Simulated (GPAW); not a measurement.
**Cost against accuracy in the optics of CaO (Lime)**

Settings are changed, step by step, from a base run on CaO (Lime).

Method: DFT, PBE, plane-wave PAW (GPAW data sets), scalar-relativistic, RPA, optical limit, in GPAW 26.7.0.

Report form: the programs' logs are mostly left out.

**1. Starting point**

The structure is cubic, space group Fm-3m (No. 225). Conventional cell: a = 4.813 Å, b = 4.813 Å, c = 4.813 Å, α = 90.00°, β = 90.00°, γ = 90.00°. Nearest to Ca lie 6 O at 2.41 Å. Nearest to O lie 6 Ca at 2.41 Å. Farther neighbours and most contacts between anions are not listed.

**2. Ground state**

First the ground state: is it a metal or has it a gap?

This step: DFT, PBE, plane-wave PAW (GPAW data sets), scalar-relativistic, ground state (GPAW 26.7.0).

File gs.py:

```python
from ase import Atoms
from ase.dft.bandgap import bandgap
from gpaw import GPAW, PW, FermiDirac

atoms = Atoms(['Ca', 'O'],
              cell=[[0.000000000000, 2.406500000000, 2.406500000000],
                    [2.406500000000, 0.000000000000, 2.406500000000],
                    [2.406500000000, 2.406500000000, 0.000000000000]],
              scaled_positions=[[0.000000000000, 0.000000000000, 0.000000000000],
                                [0.500000000000, 0.500000000000, 0.500000000000]],
              pbc=[True, True, True])
atoms.calc = GPAW(mode=PW(500), xc='PBE', kpts={'size': (8, 8, 8), 'gamma': True},
                  occupations=FermiDirac(0.05), maxiter=150, txt='gs.txt')
print('energy (eV)', atoms.get_potential_energy())
print('Fermi level (eV)', atoms.calc.get_fermi_level())
print('valence electrons', atoms.calc.get_number_of_electrons())
print('gap (eV)', bandgap(atoms.calc, output=None)[0])
print('direct gap (eV)', bandgap(atoms.calc, direct=True, output=None)[0])
atoms.calc.write('gs.gpw')
```

Launch:

```console
$ OMP_NUM_THREADS=1 python gs.py
```

Wall time 4.9 s (1 thread of Arm Neoverse V2, shared host); peak memory 0.12 GiB.

Read-outs, printed or worked out from the files:

```
energy                 : -12.68 eV
Fermi energy           : 5.871 eV
gap on the k-mesh      : 3.694 eV
direct gap on the mesh : 4.069 eV
electrons              : 16
```

There is a gap, 3.69 eV on this mesh (points off the mesh can give less), so no carriers' term is needed.

**3. Bands for the response**

The response needs many more empty bands than the density does.

This step: DFT, PBE, plane-wave PAW (GPAW data sets), scalar-relativistic, bands at fixed density (GPAW 26.7.0).

File nscf.py:

```python
from ase.dft.bandgap import bandgap
from gpaw import GPAW, FermiDirac

calc = GPAW('gs.gpw').fixed_density(kpts={'size': (12, 12, 12), 'gamma': True}, nbands=30, convergence={'bands': 24},
                                    occupations=FermiDirac(0.001), txt='nscf.txt')
print('gap (eV)', bandgap(calc, output=None)[0])
print('direct gap (eV)', bandgap(calc, direct=True, output=None)[0])
print('top band over the Fermi level (eV)', min(calc.get_eigenvalues(kpt=k)[23] for k in range(len(calc.get_ibz_k_points()))) - calc.get_fermi_level())
calc.write('full.gpw', mode='all')
```

Launch:

```console
$ OMP_NUM_THREADS=1 python nscf.py
```

The job ended after 20 s (1 thread; peak memory 0.16 GiB).

**4. Dielectric function, RPA**

Local fields let the induced charge screen the field inside the cell, which as a rule lowers ε, most along directions where the density is uneven.

This step: DFT, PBE, plane-wave PAW (GPAW data sets), scalar-relativistic, RPA, optical limit (GPAW 26.7.0).

File df.py:

```python
from gpaw.response.df import DielectricFunction

df = DielectricFunction('full.gpw', frequencies={'type': 'nonlinear', 'domega0': 0.03, 'omega2': 8},
                        ecut=60,
                        eta=0.15,
                        nbands=24,
                        txt='df.txt')
for direction in ['x']:
    df.get_dielectric_function(xc='RPA', direction=direction, filename=f'df_{direction}.csv')
```

Launch:

```console
$ OMP_NUM_THREADS=1 python df.py
```

Elapsed: 5.1 s, on 1 thread; peak memory 0.21 GiB.

Read-outs, printed or worked out from the files:

```
electronic dielectric constant ε∞, mean over x, y and z (by symmetry where fewer were run) : 3.603
main peak of Im epsilon, first axis                                                        : 9.452 eV
centre of weight of the strongest loss peak in the window                                  : 12.22 eV
```

Values under the direct gap are tails of Lorentzian lines. The Im ε, E ∥ x by photon energy; read off at these points:

```csv
photon energy (eV),"Im ε, E ∥ x"
0.0,0
0.5,0.00645
1.0,0.0134
1.5,0.0216
2.0,0.0321
2.5,0.0468
3.0,0.0710
3.5,0.123
4.0,0.387
4.5,1.27
5.0,1.98
5.5,2.42
6.0,2.82
6.5,3.05
7.0,2.99
7.5,3.55
8.0,4.64
8.5,5.24
9.0,4.61
9.5,6.12
10.0,3.89
10.5,2.54
11.0,1.57
11.5,0.664
12.0,0.587
12.5,0.369
13.0,0.497
13.5,0.328
14.0,0.470
14.5,0.650
15.0,1.45
15.5,1.23
16.0,1.04
16.5,1.06
17.0,0.893
17.5,0.819
18.0,0.673
18.5,1.01
19.0,0.942
19.5,0.773
20.0,0.602
20.5,0.478
21.0,0.507
21.5,0.354
```

The most distinct maxima of the Im ε, E ∥ x lie at 9.48 and 15.05 eV, the highest at 9.48 eV. 

**5. ALDA kernel**

ALDA on top of RPA lets exchange and correlation respond too.

This step: DFT, PBE, plane-wave PAW (GPAW data sets), scalar-relativistic, linear-response TDDFT with the ALDA kernel, optical limit (GPAW 26.7.0).

df.py, as its differences from that of step 4:

```diff
@@ -8,2 +8,2 @@
 for direction in ['x']:
-    df.get_dielectric_function(xc='RPA', direction=direction, filename=f'df_{direction}.csv')
+    df.get_dielectric_function(xc='ALDA', direction=direction, filename=f'df_{direction}.csv')
```

Launch:

```console
$ OMP_NUM_THREADS=1 python df.py
```

Wall time 5.5 s (1 thread); peak memory 0.39 GiB.

This step gave:

| Quantity | Value |
| --- | --- |
| electronic dielectric constant ε∞, mean over x, y and z (by symmetry where fewer were run) | 3.687 |
| main peak of Im epsilon, first axis | 9.450 eV |
| centre of weight of the strongest loss peak in the window | 12.16 eV |

The runs together. Im ε against photon energy; read off at these points:

```
photon energy (eV)  base run  ALDA kernel
               0.0         0            0
               1.0    0.0134       0.0140
               2.0    0.0321       0.0336
               3.0    0.0710       0.0752
               4.0     0.387        0.420
               5.0      1.98         2.16
               6.0      2.82         3.00
               7.0      2.99         3.05
               8.0      4.64         4.61
               8.5      5.24         5.04
               9.0      4.61         4.59
               9.5      6.12         6.10
              10.0      3.89         3.95
              11.0      1.57         1.58
              12.0     0.587        0.589
              13.0     0.497        0.514
              14.0     0.470        0.494
              15.0      1.45         1.56
              16.0      1.04         1.07
              17.0     0.893        0.935
              18.0     0.673        0.720
              19.0     0.942        0.939
              20.0     0.602        0.590
              21.0     0.507        0.531
```

ε∞ goes from 3.60 to 3.69, the main peak stays at 9.45 eV and the centre of weight of the strongest loss peak stays at 12.2 eV, at about the same cost with the bands' step included (this step alone took 5.5 s, against 5.1 s).

**6. Summary of results**

| Property | Result |
| --- | --- |
| electronic dielectric constant ε∞, mean over x, y and z (by symmetry where fewer were run) (RPA) | 3.60 |
| main peak of Im epsilon, first axis | 9.45 eV |
| centre of weight of the strongest loss peak in the window, first axis | 12.2 eV |

ε∞ moves in “ALDA kernel” (+2 %). On the mesh the gap is 3.69 eV and the least direct gap 4.07 eV, so on this mesh the band edges lie at different points. In the base spectrum excitons and phonon-assisted transitions are missing; PBE gaps are as a rule too small, which pulls the onset down and ε∞ up. The sum runs over mesh points, so small or evenly spaced maxima can still be ripples of the mesh. In this version of GPAW the matrix elements of the optical limit are incomplete, which can lower ε − 1 by up to a tenth where first-row anions or d states rule, and shift it by more in d metals.

[Machine, clock and banner lines and Python warnings are left out of the logs.]

[Logs are printed without paths, hosts, clocks, repeated set-up lines and the standing remarks that a program may print on its own settings, such as how far it seeks lower states.]

[Hosts, paths, dates, database ids (printed as entryN), source tags and the programs' standing remarks are cut or masked in the printed files.]
